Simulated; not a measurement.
# What other settings do to the phonons of TiAl (Pm-3m), part 2 of 2

Which inputs matter for the phonons of TiAl (Pm-3m), and which break the run?

DFT LDA, scalar-relativistic, plane waves, PAW.

So far, highest frequency on the path or at a solved wavevector (cm⁻¹): step 3 (phonons on a q mesh) 353.

The database entry behind the starting cell lists a temperature of 1381 K, so it need not match the best structure at ambient conditions.

### 6. Test: Gaussian smearing 0.3 eV

The change under test: Gaussian smearing 0.3 eV. Smearing changes how the states near the Fermi level or the gap screen a displacement. Against the base run the input also has a 2×2×2 q mesh.

The input, input.yaml:

```yaml
crystal:
  lattice:
    - [3.1242198621, 0.0, 0.0]
    - [0.0, 3.1242198621, 0.0]
    - [0.0, 0.0, 3.1242198621]
  atoms:
    - { symbol: Ti, position: [0.5, 0.5, 0.5] }
    - { symbol: Al, position: [0.0, 0.0, 0.0] }
kpoints:
  mp_grid: { grid: [16, 16, 16] }
hamiltonian:
  xc: lda
scf:
  occupations: { method: gaussian, width: 0.3 }
output:
  eigenvalues: true
phonons:
  method: dfpt
  qmesh: [2, 2, 2]
  temperatures: { t_max: 1000, t_step: 50 }
  qpath:
    path:
      - [[0.0, 0.0, 0.0], [0.0, 0.5, 0.0], [0.5, 0.5, 0.0], [0.0, 0.0, 0.0], [0.5, 0.5, 0.5], [0.0, 0.5, 0.0]]
      - [[0.5, 0.5, 0.5], [0.5, 0.5, 0.0]]
    npoints: 10
```

Run with:

```sh
dft run input.yaml --threads 4 --pin off --max-ram 7168MiB --backend cpu --events-out ev --progress --plain --runs-dir out
```

Numbers of over 12 decimals in the logs are rounded to 6 here.

What it wrote:

```text
[...]
Crystal: 2 atoms, lattice volume = 30.495 Å³
Basis set: ecut = 420 eV, 619 PW (Γ), exchange–correlation on 48×48×48 points (8 copies of the dense FFT grid, shifted against one another)
Bands: 12, of which v1, the nominal top of the filled ones, is band 8 counted from 1 (7 counted from 0)
Symmetry: 48 space group operations
k-points: 165 of 4096
[...]
SCF iter   1: F=—  HF=-2963.797390 eV  |F-HF|=—  |Δ(HF+E_count)|=         —  Δρ=8.35e-3  dr2=3.42e-2  ethr=1.77e-3  ⟨swp⟩=5.0  Hψ=9870  notcnv=0
[...]
SCF iter   7: F=-2963.789339 eV  HF=-2963.789339 eV  |F-HF|=9.09e-13  |Δ(HF+E_count)|=  5.32e-11  Δρ=1.48e-7  dr2=4.18e-12  ethr=1.00e-12  ⟨swp⟩=5.1  Hψ=7210  notcnv=0
[...]
SCF 1 converged in 7 iterations: F = -2963.789339 eV  dr2 = 4.18e-12
[...]
SCF converged after 7 iterations
Free energy (F): -2963.789339 eV
[...]
Internal energy: -2963.688669 eV  (E = F + TS)
E sigma→0 (E₀):  -2963.739004 eV
Entropy (-TS):   -0.100669 eV (-50.335 meV/atom)
Fermi energy:    11.865533 eV
[...]
--- Band table (eV; the first three rows and the last of 165) ---
  k-point 0: bands = [... 4 lower, 2.4413, 10.3309, 10.3309, 13.7516, 13.7516, 13.7516, 16.5450, 16.5450]
  k-point 1: bands = [... 4 lower, 2.5066, 10.3045, 10.3607, 13.6344, 13.6344, 13.7599, 16.2687, 16.7077]
  k-point 2: bands = [... 4 lower, 2.7011, 10.1971, 10.4475, 13.3501, 13.3501, 13.7836, 15.6814, 17.1305]
  k-point 164: bands = [... 4 lower, 8.6339, 8.6339, 8.6339, 12.7402, 14.8891, 14.8891, 15.0029, 15.0029]
[...]
ASR residual: 3.135e-5 → 0.000e0 eV/Å²; symmetrization residual: 9.740e-7 eV/Å²
  ASR residual per site (eV/Å²): 3.13e-5 1.91e-5
  Γ frequencies (cm⁻¹): 0.00 0.00 0.00 327.84 327.84 327.84
--- Phonons (arbitrary-q DFPT): 4 irreducible q on the 2×2×2 mesh ---
[...]
interpolated dispersion: 62 rows × 6 modes
[...]
```

Elapsed: 48 s, on 4 threads of Arm Neoverse V2, shared host; peak memory 0.97 GiB; 3 min of CPU time.

This step gave:

* sum-rule residual before enforcement: 3.13e-5 eV/Å²
* lowest frequency on the path: -121.9 cm⁻¹
* highest frequency on the path or at a solved wavevector: 355.5 cm⁻¹
* highest optical mode at the zone centre (no LO-TO term): 327.8 cm⁻¹
* lowest optical zone-centre mode: 327.8 cm⁻¹
* lowest mode on the q mesh (acoustic modes at Γ apart): -121.9 cm⁻¹

Frequencies (cm⁻¹) solved at each irreducible wavevector; negative means imaginary. Frequencies by wavevector, by row:

| q in reciprocal lattice units | star | mode 1 | mode 2 | mode 3 | mode 4 | mode 5 | mode 6 |
| --- | --- | --- | --- | --- | --- | --- | --- |
| 0 0 0 | 1 | 0 | 0 | 0 | 327.8 | 327.8 | 327.8 |
| 0 0 -0.5 | 3 | 208.4 | 208.4 | 224.8 | 268 | 269.2 | 269.2 |
| 0 -0.5 -0.5 | 3 | -121.9 | -121.9 | 215.9 | 289.1 | 355.5 | 355.5 |
| -0.5 -0.5 -0.5 | 1 | 202.6 | 202.6 | 202.6 | 255.2 | 255.2 | 255.2 |

Patterns of degenerate modes are one choice out of their space. The modes at Γ (shares of kinetic energy by element, %):

| mode | frequency (cm⁻¹) | symmetry | Ti % | Al % |
| --- | --- | --- | --- | --- |
| 1 | 0.0 | acoustic | 64 | 36 |
| 2 | 0.0 | acoustic | 64 | 36 |
| 3 | 0.0 | acoustic | 64 | 36 |
| 4 | 327.8 | T1u | 36 | 64 |
| 5 | 327.8 | T1u | 36 | 64 |
| 6 | 327.8 | T1u | 36 | 64 |

With Gaussian smearing 0.3 eV the modes at Γ move by up to 0.2 cm⁻¹.

### 7. Test: coarser exchange-correlation grid

The change under test: coarser exchange-correlation grid. A coarse grid for exchange and correlation breaks translation symmetry slightly, which shows in the acoustic modes. Against the base run the input also has a 2×2×2 q mesh.

input.yaml: that of step 6 with these lines changed.

```diff
@@ -13,3 +13,3 @@
 scf:
-  occupations: { method: gaussian, width: 0.3 }
+  occupations: { method: methfessel_paxton, width: 0.2 }
 output:
@@ -25 +25,3 @@
     npoints: 10
+basis:
+  xc_grid: 1
```

What it wrote:

```text
[...]
Crystal: 2 atoms, lattice volume = 30.495 Å³
Basis set: ecut = 420 eV, 619 PW (Γ)
Bands: 12, of which v1, the nominal top of the filled ones, is band 8 counted from 1 (7 counted from 0)
Symmetry: 48 space group operations
k-points: 165 of 4096
[...]
SCF iter   1: F=—  HF=-2963.745154 eV  |F-HF|=—  |Δ(HF+E_count)|=         —  Δρ=8.54e-3  dr2=3.36e-2  ethr=1.77e-3  ⟨swp⟩=5.0  Hψ=10186  notcnv=0
[...]
SCF iter   8: F=-2963.737127 eV  HF=-2963.737127 eV  |F-HF|=9.09e-13  |Δ(HF+E_count)|=  3.18e-12  S|Δr|=    0.00e0  Δρ=1.24e-8  dr2=7.52e-14  ethr=1.00e-12  ⟨swp⟩=4.6  Hψ=6142  notcnv=0
[...]
SCF 1 converged in 8 iterations: F = -2963.737127 eV  dr2 = 7.52e-14
[...]
SCF converged after 8 iterations
[...]
Free energy (F): -2963.737127 eV
[...]
Internal energy: -2963.734004 eV  (E = F + TS)
E sigma→0 (E₀):  -2963.736346 eV
Entropy (-TS):   -0.003122 eV (-1.561 meV/atom)
Fermi energy:    11.874417 eV
[...]
--- Band table (eV; the first three rows and the last of 165) ---
  k-point 0: bands = [... 4 lower, 2.4397, 10.3302, 10.3302, 13.7448, 13.7448, 13.7448, 16.5422, 16.5422]
  k-point 1: bands = [... 4 lower, 2.5050, 10.3038, 10.3600, 13.6278, 13.6278, 13.7531, 16.2658, 16.7047]
  k-point 2: bands = [... 4 lower, 2.6995, 10.1963, 10.4468, 13.3439, 13.3439, 13.7768, 15.6783, 17.1271]
  k-point 164: bands = [... 4 lower, 8.6310, 8.6310, 8.6310, 12.7342, 14.8850, 14.8850, 15.0034, 15.0034]
[...]
ASR residual: 2.084e-4 → 0.000e0 eV/Å²; symmetrization residual: 5.275e-7 eV/Å²
  ASR residual per site (eV/Å²): 1.28e-5 2.08e-4
  Γ frequencies (cm⁻¹): 0.00 0.00 0.00 327.68 327.68 327.68
--- Phonons (arbitrary-q DFPT): 4 irreducible q on the 2×2×2 mesh ---
[...]
interpolated dispersion: 62 rows × 6 modes
[...]
```

The job ended after 46 s (4 threads; peak memory 0.97 GiB; 2.9 min of CPU time).

This step gave:

* sum-rule residual before enforcement: 2.08e-4 eV/Å²
* lowest frequency on the path: -126.9 cm⁻¹
* highest frequency on the path or at a solved wavevector: 350.1 cm⁻¹
* highest optical mode at the zone centre (no LO-TO term): 327.7 cm⁻¹
* lowest optical zone-centre mode: 327.7 cm⁻¹
* lowest mode on the q mesh (acoustic modes at Γ apart): -126.9 cm⁻¹

Frequencies (cm⁻¹) solved at each irreducible wavevector; negative means imaginary. Frequencies by wavevector, by row:

| q in reciprocal lattice units | star | mode 1 | mode 2 | mode 3 | mode 4 | mode 5 | mode 6 |
| --- | --- | --- | --- | --- | --- | --- | --- |
| 0 0 0 | 1 | 0 | 0 | 0 | 327.7 | 327.7 | 327.7 |
| 0 0 -0.5 | 3 | 209.1 | 209.1 | 216.6 | 265.5 | 268.5 | 268.5 |
| 0 -0.5 -0.5 | 3 | -126.9 | -126.9 | 215.6 | 288.6 | 350.1 | 350.1 |
| -0.5 -0.5 -0.5 | 1 | 195.4 | 195.4 | 195.4 | 244.6 | 244.6 | 244.6 |

Patterns of degenerate modes are one choice out of their space. The modes at Γ (shares of kinetic energy by element, %):

| mode | frequency (cm⁻¹) | symmetry | Ti % | Al % |
| --- | --- | --- | --- | --- |
| 1 | 0.0 | acoustic | 64 | 36 |
| 2 | 0.0 | acoustic | 64 | 36 |
| 3 | 0.0 | acoustic | 64 | 36 |
| 4 | 327.7 | T1u | 36 | 64 |
| 5 | 327.7 | T1u | 36 | 64 |
| 6 | 327.7 | T1u | 36 | 64 |

With coarser exchange-correlation grid the modes at Γ move by less than 0.1 cm⁻¹.

### 8. What came out

```
highest optical mode at the zone centre (no LO-TO term), base                              : 328 cm⁻¹
lowest optical zone-centre mode, base                                                      : 328 cm⁻¹
highest optical mode at the zone centre (no LO-TO term), listed wavevectors                : 328 cm⁻¹
lowest optical zone-centre mode, listed wavevectors                                        : 328 cm⁻¹
highest optical mode at the zone centre (no LO-TO term), Gaussian smearing 0.3 eV          : 328 cm⁻¹
lowest optical zone-centre mode, Gaussian smearing 0.3 eV                                  : 328 cm⁻¹
highest optical mode at the zone centre (no LO-TO term), coarser exchange-correlation grid : 328 cm⁻¹
lowest optical zone-centre mode, coarser exchange-correlation grid                         : 328 cm⁻¹
```

What this shows: With finite displacements in the unit cell alone the run was refused at the start: finite displacements without a supercell. Solved one by one, the lowest modes are 209.1 cm⁻¹ at q = (0.5, 0, 0), -126.9 cm⁻¹ at q = (0.5, 0.5, 0) and 113.1 cm⁻¹ at q = (0.25, 0, 0). With Gaussian smearing 0.3 eV the modes at Γ move by up to 0.2 cm⁻¹. With coarser exchange-correlation grid the modes at Γ move by less than 0.1 cm⁻¹. The base run itself has imaginary modes: it ran to its end, but the structure is not a minimum. With no gap, or one that is small against the smearing, the frequencies hang on the k mesh and the smearing, most of all near Kohn anomalies. The phonon runs are without spin polarisation, although the cell has an odd electron count. These are harmonic frequencies at zero temperature: anharmonic shifts, linewidths and thermal expansion are left out.

[Logs are printed without paths, hosts, clocks, repeated set-up lines and the standing remarks that a program may print on its own settings, such as how far it seeks lower states.]

[Hosts, paths, dates, database ids (printed as entryN), source tags and the programs' standing remarks are cut or masked in the printed files.]
